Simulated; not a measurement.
**Bands by layer and vacuum level of monolayer Gd2CCl2**

Aim: the bands that angle-resolved photoemission would see on monolayer Gd2CCl2, and the vacuum level.

Main program and level: unnamed code; DFT, PBEsol+U, plane-wave PAW, default files, scalar-relativistic, in the first sound run; inputs show where later runs differ.

Report form: the programs' logs are mostly left out.

## Step 1: The starting structure

Symmetry: P-3m1, No. 164, trigonal system. Conventional cell: a = 3.763 Å, b = 3.763 Å, c = 9.459 Å, α = 90.00°, β = 90.00°, γ = 120.00°. Nearest to Gd lie 3 C at 2.57 Å and 3 Cl at 2.81 Å. Nearest to Cl lie 3 Gd at 2.81 Å. Nearest to C lie 6 Gd at 2.57 Å. Farther neighbours and most contacts between anions are not listed.

## Step 2: The crystal that the slab is cut from

The crystal itself, as given and without relaxation, is the reference for what the surface changes.

input.yaml reads:

```yaml
crystal:
  lattice:
    - [3.7633, 0.0, 0.0]
    - [-1.88165, 3.2591134021, 0.0]
    - [0.0, 0.0, 9.4593]
  atoms:
    - { symbol: Gd, position: [0.6666666667, 0.3333333333, 0.64525], spin: 7.0 }
    - { symbol: Gd, position: [0.3333333333, 0.6666666667, 0.35475], spin: 7.0 }
    - { symbol: Cl, position: [0.6666666667, 0.3333333333, 0.1657] }
    - { symbol: Cl, position: [0.3333333333, 0.6666666667, 0.8343] }
    - { symbol: C, position: [0.0, 0.0, 0.5] }
magnetization:
  spin_polarized: true
kpoints:
  mp_grid: { grid: [6, 6, 4] }
scf:
  occupations: { method: fermi_dirac, width: 0.02 }
  n_extra_bands: 4
hamiltonian:
  xc: pbesol
  pseudopotentials: { kind: paw }
  hubbard: [{ species: Gd, l: f, u_eff: 6 }]
output:
  forces: true
  stress: true
```

Run with:

```
$ dft run input.yaml --threads 4 --pin off --max-ram 12288MiB --backend cpu --events-out ev --progress --plain --runs-dir out
```

Elapsed: 0.18 s, on 4 threads of Intel Xeon Platinum 8488C (Sapphire Rapids), shared host; peak memory 0.11 GiB.

The run ended with an error.

The program's message: “Error: inconsistent input (scf.n_extra_bands): n_bands = 31 cannot host the net starting moment |Σ_I m_I| = 14.0000 μB: with N_el = 54 the majority spin channel must hold (N_el + |M|)/2 = 34.0000 elec …”

## Step 3: Relaxing the atoms

System of this step: Gd2CCl2. The cell holds 5 atoms: 2 Cl, 2 Gd and 1 C. Cell: a = 3.763 Å, b = 3.763 Å, c = 21.324 Å, α = 90.0°, β = 90.0°, γ = 120.0°. It derives from Gd2CCl2. How the cell was made: sheets cut from a layered crystal; 1 sheet. Regions: L1, 1 atom (1 Cl); L2, 1 atom (1 Gd); L3, 1 atom (1 C); in, 1 atom (1 Gd); rest, 1 atom (1 Cl). Vacuum lies along c.

Levels and vacuum steps follow bond lengths, so the atoms are relaxed first. A dispersion term is on.

input.yaml reads:

```yaml
crystal:
  lattice:
    - [3.7633, 0.0, 0.0]
    - [-1.88165, 3.259113402, 0.0]
    - [0.0, 0.0, 21.32448798]
  atoms:
    - { symbol: Cl, position: [0.333333333, 0.666666667, 0.648291673] }
    - { symbol: Gd, position: [0.666666667, 0.333333333, 0.564431246], spin: 7.0 }
    - { symbol: C, position: [0.0, 0.0, 0.5] }
    - { symbol: Gd, position: [0.333333333, 0.666666667, 0.435568754], spin: 7.0 }
    - { symbol: Cl, position: [0.666666667, 0.333333333, 0.351708327] }
magnetization:
  spin_polarized: true
kpoints:
  mp_grid: { grid: [6, 6, 1] }
scf:
  occupations: { method: fermi_dirac, width: 0.02 }
  n_extra_bands: 8
hamiltonian:
  xc: pbesol
  pseudopotentials: { kind: paw }
  dispersion: d3bj
  hubbard: [{ species: Gd, l: f, u_eff: 6 }]
output:
  forces: true
  write_potential: true
  volumetric_format: []
relax:
  f_tol: 0.03
  max_steps: 45
  cell: { fix: [c, alpha, beta] }
```

It took 17 s on 4 threads; peak memory 0.83 GiB; 60 s of CPU time.

The steps of the relaxation:

```csv
step,energy less that of the first step (eV),largest force component (eV/Å),pressure (GPa),volume (Å³)
1,0.0000,0.4462,-1.74,261.55
2,0.1706,1.8048,2.57,249.31
3,-0.0729,0.2965,0.04,249.47
4,-0.0796,0.0509,0.04,252.62
5,-0.0802,0.0027,-0.01,252.12
6*,-0.0788,0.0028,-0.01,252.12
6*,-0.0788,0.0028,-0.01,252.12
```

Relaxation steps marked * repeat the geometry before them on a plane-wave basis chosen anew for their cell, so energy and pressure can jump there. Relaxation step 2 was tried and not accepted.

The run keeps the 12 symmetry operations that it works with, so distortions that break them were not tested.

```csv
cell as run,before,after,change
a (Å),3.763,3.695,-1.8 %
b (Å),3.763,3.695,-1.8 %
```

The atoms that moved most (Å, along periodic axes as changes of fractional coordinates times the final cell, across vacuum about the mean position):

```csv
atom,dx,dy,dz,length
Cl1,0.000,0.000,-0.052,0.052
Cl5,0.000,0.000,0.052,0.052
Gd2,0.000,0.000,-0.010,0.010
Gd4,0.000,0.000,0.010,0.010
```

The relaxed structure:

```cif
data_structure
_symmetry_space_group_name_H-M 'P 1'
_symmetry_Int_Tables_number 1
_cell_length_a 3.6949
_cell_length_b 3.6949
_cell_length_c 21.3245
_cell_angle_alpha 90.000
_cell_angle_beta 90.000
_cell_angle_gamma 120.000
_cell_volume 252.12
loop_
_atom_site_label
_atom_site_type_symbol
_atom_site_fract_x
_atom_site_fract_y
_atom_site_fract_z
_atom_site_occupancy
Cl1 Cl 0.33333 0.66667 0.64585 1
Gd2 Gd 0.66667 0.33333 0.56397 1
C3 C 0.00000 0.00000 0.50000 1
Gd4 Gd 0.33333 0.66667 0.43603 1
Cl5 Cl 0.66667 0.33333 0.35415 1
```

This step gave:

```yaml
free_energy: -20832.4944 eV
fermi_energy: 0.8229 eV
gap_by_band_count: 0.3711 eV
magnetization: 14.00 μB
absolute_magnetization: 14.43 μB
site_moments: -0.02197, 6.936, -0.1579, 6.936, -0.02197 μB
symmetry_operations: 12
pressure: -0.01450 GPa
```

The relaxation ends with a largest force component of 0.0028 eV/Å.

## Step 4: Layer-resolved bands, DOS and potential

The main run: bands along the zone's path, the projected DOS and the planar potential.

input.yaml reads:

```yaml
crystal:
  lattice:
    - [3.6948951391, 0.0, 0.0]
    - [-1.8474475696, 3.1998730548, 0.0]
    - [0.0, 0.0, 21.32448798]
  atoms:
    - { symbol: Cl, position: [0.3333333333, 0.6666666667, 0.6458466268] }
    - { symbol: Gd, position: [0.6666666667, 0.3333333333, 0.5639716612], spin: 7.0 }
    - { symbol: C, position: [0.0, 0.0, 0.5] }
    - { symbol: Gd, position: [0.3333333333, 0.6666666667, 0.4360283388], spin: 7.0 }
    - { symbol: Cl, position: [0.6666666667, 0.3333333333, 0.3541533732] }
magnetization:
  spin_polarized: true
kpoints:
  mp_grid: { grid: [12, 12, 1] }
scf:
  occupations: { method: fermi_dirac, width: 0.02 }
  n_extra_bands: 8
hamiltonian:
  xc: pbesol
  pseudopotentials: { kind: paw }
  hubbard: [{ species: Gd, l: f, u_eff: 6 }]
output:
  forces: true
  write_potential: true
  volumetric_format: []
  efg: { contact_densities: true }
  dos:
    projected: true
    de: 0.05
    e_range: [-30, 12]
    method: { smearing: { sigma: 0.12, scheme: gaussian } }
  eigenstates:
    kpoints:
      - [0.33333333, 0.33333333, 0.0]
      - [0.31666667, 0.31666667, 0.0]
      - [0.3, 0.3, 0.0]
      - [0.28333333, 0.28333333, 0.0]
      - [0.26666667, 0.26666667, 0.0]
      - [0.25, 0.25, 0.0]
      # [... 40 more points ...]
      - [0.36666667, 0.26666667, 0.0]
      - [0.35, 0.3, 0.0]
    e_range: [-8.0, 6.0]
    unfold:
      supercell_matrix: [[1, 0, 0], [0, 1, 0], [0, 0, 1]]
      layers:
        axis: 3
        edges: [0.166576, 0.442376, 0.442476, 0.557524, 0.557624, 0.833424]
```

Run time: 14 s. Hardware: 4 threads; peak memory 1.2 GiB; 50 s of CPU time.

Numbers from this step:

```
free energy                                    : -20831.3353 eV
Fermi energy                                   : 0.8200 eV
gap by band count                              : 0.3749 eV
absolute magnetization                         : 14.46 μB
site moments                                   : -0.02286, 6.937, -0.1682, 6.937, -0.02286 μB
zero of energy                                 : Fermi level
share of occupied states in no projected shell : 0.002 of the occupied states in the window
DOS at the Fermi level                         : 0.0768 states/eV/cell
```

A(k,E), total, spin up over k along the path and E. Zero: Fermi level.

Values in eV⁻¹, 12 rows by 16 columns, each cell a mean:
```
 0.8  0.6  0.4  0.7  1.3  2.1  2.6  2.4  1.6  1.4  1.4  1.8  2.3  1.4  0.8  0.8
 2.0  2.4  2.8  3.1  2.7  1.6  1.0  1.2  2.2  2.5  2.1  1.4  1.0  1.6  2.1  2.0
 1.6  1.4  1.1  0.6  0.4  0.6  0.8  0.7  0.5  0.5  0.9  1.3  1.3  1.4  1.4  1.6
 0.2  0.2  0.2  0.2  0.2  0.2  0.3  0.3  0.2  0.2  0.2  0.2  0.2  0.2  0.2  0.2
 0.2  0.2  0.3  0.7  1.6  2.7  3.4  3.1  2.0  1.2  0.7  0.5  0.5  0.4  0.3  0.2
 2.4  3.2  3.4  3.2  3.9  3.3  3.2  3.1  3.8  3.5  3.2  3.7  4.0  4.1  3.4  2.5
 5.2  3.8  4.3  4.6  3.1  1.9  0.9  1.4  2.5  3.9  4.1  2.2  1.7  1.8  2.8  5.0
 1.2  1.8  1.0  0.5  0.5  1.0  1.3  1.2  0.7  0.4  1.0  2.4  2.6  2.6  2.4  1.3
 0.4  0.4  0.4  0.4  0.4  0.4  0.4  0.4  0.4  0.4  0.4  0.5  0.6  0.5  0.5  0.4
 1.9  1.8  1.7  1.6  1.6  1.5  1.5  1.5  1.5  1.6  1.6  1.7  1.8  1.8  1.9  1.9
17.0 17.0 17.1 17.1 17.2 17.2 17.2 17.2 17.2 17.2 17.1 17.1 17.1 17.1 17.0 17.0
 1.7  1.6  1.5  1.4  1.3  1.4  1.4  1.4  1.4  1.3  1.4  1.5  1.6  1.6  1.7  1.7
```
Columns: k along the path (Å⁻¹) from 0 to 2.68; rows upwards: E (eV) from -7.7 to 0.045.

A(k,E), total, spin dn over k along the path and E. Zero: Fermi level.

Values in eV⁻¹, 12 rows by 16 columns, each cell a mean:
```
1.3 1.3 1.2 1.1 1.3 1.8 2.3 2.1 1.5 1.4 1.6 2.2 2.5 2.3 1.5 1.3
2.7 2.6 2.8 2.9 2.7 1.8 0.9 1.3 2.3 2.6 2.3 1.2 0.7 1.0 2.2 2.7
0.4 0.5 0.4 0.3 0.4 0.8 1.1 0.9 0.5 0.3 0.4 0.9 1.2 1.0 0.7 0.4
0.1 0.1 0.1 0.2 0.2 0.2 0.3 0.2 0.2 0.2 0.2 0.2 0.2 0.2 0.1 0.1
0.2 0.2 0.3 0.6 1.3 2.3 3.2 2.8 1.7 1.0 0.6 0.5 0.4 0.3 0.2 0.2
2.6 3.7 3.8 3.4 4.1 3.5 2.7 3.1 4.0 3.7 3.4 4.0 4.4 4.5 3.9 2.7
5.1 3.6 3.9 4.4 3.1 2.3 1.8 2.1 2.7 3.8 4.0 2.1 1.4 1.4 2.6 5.0
0.8 1.3 0.7 0.3 0.3 0.5 0.9 0.7 0.4 0.3 0.7 2.1 2.5 2.4 2.0 0.9
0.1 0.1 0.1 0.1 0.1 0.1 0.1 0.1 0.1 0.1 0.1 0.2 0.2 0.2 0.2 0.1
0.1 0.1 0.1 0.1 0.1 0.0 0.0 0.0 0.0 0.1 0.1 0.1 0.1 0.1 0.1 0.1
0.1 0.1 0.1 0.1 0.1 0.0 0.0 0.0 0.0 0.1 0.1 0.1 0.1 0.1 0.1 0.1
1.2 1.1 1.0 0.5 0.2 0.1 0.0 0.0 0.1 0.3 0.7 1.0 1.1 1.1 1.2 1.2
```
Columns: k along the path (Å⁻¹) from 0 to 2.68; rows upwards: E (eV) from -7.7 to 0.045.

A(k,E), top over k along the path and E. Zero: Fermi level.

Values in eV⁻¹, 12 rows by 16 columns, each cell a mean:
```
0.3 0.3 0.2 0.2 0.3 0.5 0.6 0.6 0.4 0.3 0.4 0.5 0.7 0.5 0.3 0.3
0.5 0.6 0.8 0.9 0.8 0.6 0.4 0.5 0.7 0.8 0.7 0.4 0.3 0.4 0.5 0.5
0.2 0.2 0.2 0.2 0.2 0.3 0.4 0.4 0.2 0.2 0.2 0.3 0.4 0.4 0.3 0.2
0.1 0.1 0.1 0.1 0.1 0.2 0.2 0.2 0.2 0.1 0.1 0.1 0.1 0.1 0.1 0.1
0.2 0.2 0.3 0.6 1.3 2.3 3.1 2.8 1.7 1.0 0.6 0.4 0.4 0.3 0.2 0.2
2.4 3.2 3.4 3.1 3.8 3.2 2.7 2.9 3.7 3.4 3.2 3.7 3.9 4.1 3.5 2.4
4.9 3.5 3.8 4.3 2.8 1.9 1.2 1.5 2.3 3.6 3.7 2.0 1.4 1.5 2.6 4.8
0.9 1.4 0.8 0.3 0.3 0.7 1.0 0.8 0.4 0.3 0.8 2.1 2.3 2.3 2.1 1.0
0.2 0.2 0.2 0.2 0.2 0.2 0.2 0.2 0.2 0.2 0.2 0.3 0.3 0.3 0.2 0.2
0.7 0.6 0.6 0.6 0.6 0.6 0.6 0.6 0.6 0.6 0.6 0.6 0.7 0.7 0.7 0.7
5.9 5.9 5.9 6.0 6.0 6.0 6.0 6.0 6.0 6.0 6.0 5.9 5.9 5.9 5.9 5.9
0.6 0.5 0.5 0.5 0.5 0.5 0.5 0.5 0.5 0.5 0.5 0.5 0.5 0.5 0.5 0.6
```
Columns: k along the path (Å⁻¹) from 0 to 2.68; rows upwards: E (eV) from -7.7 to 0.045.

A(k,E), middle over k along the path and E. Zero: Fermi level.

Ten even steps from '0' (0.1 eV⁻¹) to '9' (6.8 eV⁻¹), each cell a mean:
```
000000000113332111122344210000
333333445676667544444555765443
445667665421011355543211124444
665444443332223334443221123466
111110000001110000001223322211
000000000000000000000000000000
000000000000000000000000000000
000000000000000000000000000000
000000000000000000000000000000
000000000000000000000000000000
000000000000000000000000000000
000000100000000000000000000000
000000000000000000000000000000
000000000000000000000000000000
000000000000000000000000000000
000000000000000000000000000000
000000000000000000000000000000
000000000000000000000000000000
555554444444444444444555555555
999999999999999999999999999999
111111111111111111111111111111
333322100000000000012233333333
```
Columns: k along the path (Å⁻¹) from 0 to 2.68; rows upwards: E (eV) from -7.7 to 0.045.

Peaks of A(k,E) at the labelled points: for each region the eleven nearest the zero at most, each over 6 % of that point's highest, and the highest may be left out; weight and spread sum the levels within three half widths or 0.3 eV, so near peaks share levels. Peaks of the spectral function, the first 40 of 55 rows:

```csv
point,weight on,E (eV),A (1/eV),weight near the peak,rms spread of levels (eV)
K,total,-7.6,4.478,2,0.099
K,total,-6.76,37.58,14,0.07
K,total,-4.34,14.74,8,0.117
K,total,-4.14,14.68,8,0.117
K,total,-3.72,13.14,4,0.024
K,total,-1.22,7.253,4,0.143
K,total,-0.94,7.415,4,0.143
K,total,-0.52,5.06,2,0.064
K,top,-6.76,13.04,4.838,0.066
K,top,-4.34,7.046,3.83,0.117
K,top,-4.14,7.006,3.83,0.117
K,top,-3.72,6.282,1.918,0.024
K,middle,-7.6,3.544,1.712,0.099
K,middle,-6.76,11.38,4.285,0.077
K,middle,-1.22,5.727,3.222,0.143
K,middle,-0.94,5.941,3.222,0.143
K,middle,-0.52,3.5,1.386,0.064
K,middle,-0.44,3.463,1.386,0.064
Γ,total,-3.9,4.784,2,0.08
Γ,total,-3.76,4.927,2,0.08
Γ,total,-3.18,17.66,8,0.076
Γ,total,-1.24,5.692,2,0.041
Γ,total,-0.36,8.284,4,0.084
Γ,total,-0.22,8.259,4,0.084
Γ,top,-4.56,2.156,0.856,0.06
Γ,top,-3.9,2.199,0.918,0.08
Γ,top,-3.76,2.238,0.918,0.08
Γ,top,-3.18,8.255,3.787,0.075
Γ,top,-1.24,1.321,0.459,0.041
Γ,top,-0.22,1.187,0.505,0.082
Γ,middle,-6.78,10.55,4.237,0.057
Γ,middle,-4.62,0.746,0.288,0.06
Γ,middle,-3.2,1.175,0.426,0.069
Γ,middle,-1.26,3.056,1.079,0.041
Γ,middle,-0.36,6.346,2.989,0.084
Γ,middle,-0.22,5.88,2.989,0.084
M,total,-4.66,6.888,3,0.106
M,total,-3.68,9.799,6,0.159
M,total,-3.44,11.26,6,0.129
M,total,-1.5,4.061,2,0.099
```

The DOS has structure finer than the step of the table below, so its rows give means over 1 eV, whole bins alone (the curve runs from -23.8 to -0.175 eV). Peaks (eV: height): total -21.4: 11.4, -15.2: 13.1, -6.8: 53.8, -3.8: 11.7; Gd 4f -6.8: 53.3; Cl 3p -4.5: 5.2, -3.8: 9.88, -3.4: 7.33; Gd 5d -15.2: 0.848, -7.8: 0.898, -3.8: 1.05, -0.5: 2.31; C 2p -0.5: 3.81.

* holds the states left over by the projection beside any projected weight of its own. The DOS by E, zero at the Fermi level; means over each step; 7 of 10 lines; values in states/eV/cell:

```csv
E (eV),total,Gd 4f,Cl 3p,Gd 5d,C 2p,C 2s,Gd 6s
-23,0,0,0,0,0,0,0
-22,3.25,3.5e-4,0.0206,0.0322,0.0353,0.0169,0.0191
-21,2.75,2.8e-4,0.0120,0.0130,0.0119,5.1e-4,0.00647
-20,2.13,1.5e-4,0.0208,0.0327,0.0330,0.0249,0.0213
-19,3.87,3.4e-4,0.0255,0.0302,0.0296,0.00245,0.0175
-18,0,0,0,0,0,0,0
-17,0,0,0,0,0,0,0
-16,0.0827,1.4e-4,7.2e-5,0.00196,3.3e-5,0,0.00830
-15,3.92,0.00628,0.00256,0.235,0.00114,1.2e-4,0.132
-14,0,0,0,0,0,0,0
-13,0,0,0,0,0,0,0
-12,0,0,0,0,0,0,0
-11,0,0,0,0,0,0,0
-10,0,0,0,0,0,0,0
-9,8.4e-4,9.0e-5,1.1e-5,3.2e-5,0,4.3e-4,2.3e-4
-8,1.95,0.167,0.0156,0.395,0.00171,1.08,0.201
-7,13.7,13.4,0.0671,0.0543,0.00997,0.0910,0.0257
-6,0.348,0.310,0.00329,0.0110,1.9e-4,0.0181,0.00314
-5,1.46,0.00899,1.15,0.189,0.0233,0.00506,0.0689
-4,7.50,0.0542,6.22,0.741,0.0948,0.0556,0.177
-3,3.03,0.0245,2.65,0.279,0.0192,0.0241,0.0119
-2,0.102,3.4e-4,0.0188,0.0271,0.0462,4.6e-5,0.00540
-1,4.31,0.0414,0.412,1.39,2.17,0.00141,0.146
```

Sums over each group's atoms; a table of it gives point samples, which can step over narrow peaks. DOS of the group against E, zero at the Fermi level; 7 of 14 lines; values in states/eV:

```csv
E (eV),layer 2: Gd 4f,inner group: Gd 4f,layer 1: Cl 3p,other layers: Cl 3p,layer 3: C 2p,layer 2: Gd 5d,inner group: Gd 5d
-22,1.1e-4,1.1e-4,0.0110,0.0110,0.0323,0.0169,0.0169
-20,6.3e-5,6.3e-5,0.00797,0.00797,0.0144,0.0114,0.0114
-18,0,0,0,0,0,0,0
-16,0,0,0,0,0,0,0
-14,0,0,0,0,0,0,0
-12,0,0,0,0,0,0,0
-10,0,0,0,0,0,0,0
-8,0.162,0.162,0.0107,0.0107,0.00297,0.250,0.250
-6,2.6e-5,2.6e-5,0,0,0,2.2e-6,2.2e-6
-4,0.0309,0.0309,3.42,3.42,0.135,0.409,0.409
-2,0,0,0,0,5.9e-6,1.5e-6,1.5e-6
```

Simulated valence spectra by photon energy, shown to 13 eV, since a deeper line would dwarf them at some energies; the 100 % can be that line's tail at the edge; this run's widths, added to any smearing of the DOS itself: Gaussian 0.6 eV, Lorentzian 0.1 eV plus 0.03 an eV of depth. Table of intensity by binding energy, zero at the Fermi level; values in % of the maximum within 13 eV:

```csv
binding energy (eV),21.2 eV,40.8 eV,1486.7 eV,5414.7 eV,9251.7 eV
-1.0,0.934,0.919,0.157,0.456,0.913
-0.5,2.35,2.30,0.248,0.780,1.49
0.0,20.3,20.1,1.22,4.60,8.31
0.5,66.5,65.5,3.75,15.0,27.2
1.0,62.1,58.6,3.66,14.6,27.1
1.5,26.2,23.7,1.69,6.32,11.9
2.0,5.56,4.32,0.606,1.69,3.07
2.5,7.42,3.69,0.884,2.11,3.58
3.0,39.4,15.7,3.58,8.92,14.4
3.5,91.4,35.6,7.99,20.5,33.6
4.0,92.3,37.2,8.33,21.9,37.0
4.5,58.4,24.9,5.86,15.0,25.3
5.0,19.8,10.0,3.37,6.72,10.8
5.5,4.58,5.72,4.08,5.06,6.44
6.0,3.34,16.0,15.0,15.6,16.6
6.5,8.26,76.3,75.9,76.2,76.5
7.0,8.69,78.3,77.0,77.5,78.2
7.5,9.41,27.2,16.7,20.5,25.7
8.0,9.98,19.6,6.22,11.2,18.6
8.5,3.10,6.82,2.60,4.60,7.84
9.0,0.937,2.44,1.27,2.21,3.85
9.5,0.517,1.49,0.830,1.64,3.12
10.0,0.358,1.13,0.615,1.45,3.00
10.5,0.273,0.956,0.494,1.40,3.10
11.0,0.219,0.876,0.423,1.44,3.35
11.5,-,0.855,0.386,1.56,3.75
12.0,-,0.883,0.376,1.76,4.34
12.5,-,0.964,0.393,2.09,5.23
```

Maxima picked by a test of local sharpness, so broad peaks and shoulders can be missing; peaks within 0.45 eV of a curve's cut are left out. Valence peaks, by row:

```csv
photon energy (eV),binding energy (eV),height (% of the maximum within 13 eV),main shell,its share (%)
21.2,7.8,11.51,Gd 5d,68.53
21.2,6.75,10.1,Gd 4f,62.44
21.2,3.75,100,Cl 3p,83.8
21.2,0.7,71.09,C 2p,47.25
40.8,21.55,78.99,Gd 5p,98.33
40.8,19.35,76.29,Gd 5p,97.62
40.8,15.2,15.84,Cl 3s,72.94
40.8,6.75,100,Gd 4f,96.35
40.8,3.8,39.43,Cl 3p,62.75
40.8,0.65,69.43,C 2p,61.68
1487,21.55,16.29,Gd 5p,98.76
1487,19.35,15.77,Gd 5p,97.83
1487,15.2,8.13,Cl 3s,90.58
1487,6.75,100,Gd 4f,99.54
1487,3.8,8.829,Cl 3p,70.16
1487,0.7,4.056,Gd 5d,74.64
5415,21.55,177.6,Gd 5p,99.45
5415,19.35,171.2,Gd 5p,98.96
5415,15.2,52.04,Cl 3s,90.12
5415,6.75,100,Gd 4f,97.93
5415,3.8,23.13,Cl 3p,58.87
5415,0.7,16.34,Gd 5d,84.48
9252,21.55,503.9,Gd 5p,99.57
9252,19.35,485.2,Gd 5p,99.17
9252,15.2,124,Cl 3s,89.49
9252,6.75,100,Gd 4f,95.5
9252,3.8,38.65,Cl 3p,52.11
9252,0.75,30.01,Gd 5d,81.26
```

From the Fermi level. The planar mean, electrostatic potential by z:

```csv
z (Å),"planar mean, electrostatic potential (eV)"
0.0,5.56
0.5,5.56
1.0,5.56
1.5,5.56
2.0,5.56
2.5,5.56
3.0,5.56
3.5,5.56
4.0,5.56
4.5,5.56
5.0,5.55
5.5,5.53
6.0,5.36
6.5,4.47
7.0,-0.301
7.5,-5.41
8.0,-4.26
8.5,-4.33
9.0,-9.98
9.5,-10.3
10.0,-5.13
10.5,-4.53
11.0,-3.95
11.5,-7.05
12.0,-11.1
12.5,-8.27
13.0,-3.05
13.5,-5.26
14.0,-4.28
14.5,2.11
15.0,4.96
15.5,5.45
16.0,5.54
16.5,5.56
17.0,5.56
17.5,5.56
18.0,5.56
18.5,5.56
19.0,5.56
19.5,5.56
20.0,5.56
20.5,5.56
21.0,5.56
```

(Part 1 of 2 ends here.)

[Logs are printed without paths, hosts, clocks, repeated set-up lines and the standing remarks that a program may print on its own settings, such as how far it seeks lower states.]

[Hosts, paths, dates, database ids (printed as entryN), source tags and the programs' standing remarks are cut or masked in the printed files.]

[Maps of the electrostatic potential energy from the program leave out the sawtooth potential of an applied field or a dipole correction, so their vacuum need not be flat; work functions include it.]
